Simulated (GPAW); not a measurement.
Two runs for the La L₃ edge of atom 2 in La2BiO2 (I4/mmm). Run A: GPAW, LDA, excited-electron core hole (neutral cell), 20-atom cell with 7.7 Å between holes, 3×2×2 k points, dipole transitions, Gaussian full width 3.41 eV up to 4 eV, rising linearly to 3.5 eV at 25 eV, without spin-orbit coupling. Run B has a fault in its input.

Energy from the lowest empty level; intensity scaled to a mean of 1 over the first 20 eV:

```csv
E (eV),A,B
-2.0,0.36,0.96
-1.0,0.99,1.25
0.0,1.88,1.50
1.0,2.56,1.69
2.0,2.69,1.77
3.0,2.32,1.75
4.0,1.72,1.63
5.0,1.14,1.45
6.0,0.71,1.24
7.0,0.48,1.06
8.0,0.44,0.91
9.0,0.55,0.80
10.0,0.68,0.73
11.0,0.71,0.70
12.0,0.63,0.68
13.0,0.54,0.67
14.0,0.52,0.66
15.0,0.56,0.66
16.0,0.62,0.65
17.0,0.64,0.65
18.0,0.63,0.64
19.0,0.60,0.62
20.0,0.56,0.61
21.0,0.51,0.59
22.0,0.46,0.57
23.0,0.44,0.57
24.0,0.45,0.57
25.0,0.47,0.58
26.0,0.49,0.60
27.0,0.53,0.63
28.0,0.59,0.67
29.0,0.67,0.70
30.0,0.73,0.72
```

What went wrong in run B?

The broadening is far too large. Against the first run the r.m.s. difference is 31 %. The highest intensity below 24 eV goes from 1.8 eV (2.71) to 2.2 eV (1.78). Other settings could leave a like mark; this is the one that was changed.

Wall times of the underlying runs (GPAW, LDA, La2BiO2, cutoff 500 eV), all on 4 MPI ranks of Arm Neoverse V2, shared host:

| run | atoms | k-mesh | spectrum's k-mesh | empty bands | core hole | wall time |
| --- | --- | --- | --- | --- | --- | --- |
| SCF | 5 | 7×7×7 | – | – | – | 69 s |
| core-level spectrum | 20 | 3×2×2 | 3×2×2 | 322 | XCH | 9.8 min |
| core-level spectrum (altered settings) | 20 | 3×2×2 | 3×2×2 | 322 | XCH | 9.6 min |

[Banner, clock and machine lines of the logs are left out without a mark of their own.]

[Logs are printed without paths, hosts, clocks, repeated set-up lines and the standing remarks that a program may print on its own settings, such as how far it seeks lower states.]

[Hosts, paths, dates, database ids (printed as entryN), source tags and the programs' standing remarks are cut or masked in the printed files.]

[Lists of maxima count a maximum above −3 eV only where it reaches 4 % of the highest in the window and stands out from its surroundings by 2 % of it (1.5 % where it reaches 55 %); shoulders and weaker maxima are passed over, and of the rest the first, up to two pre-edge ones and the few strongest are named.]
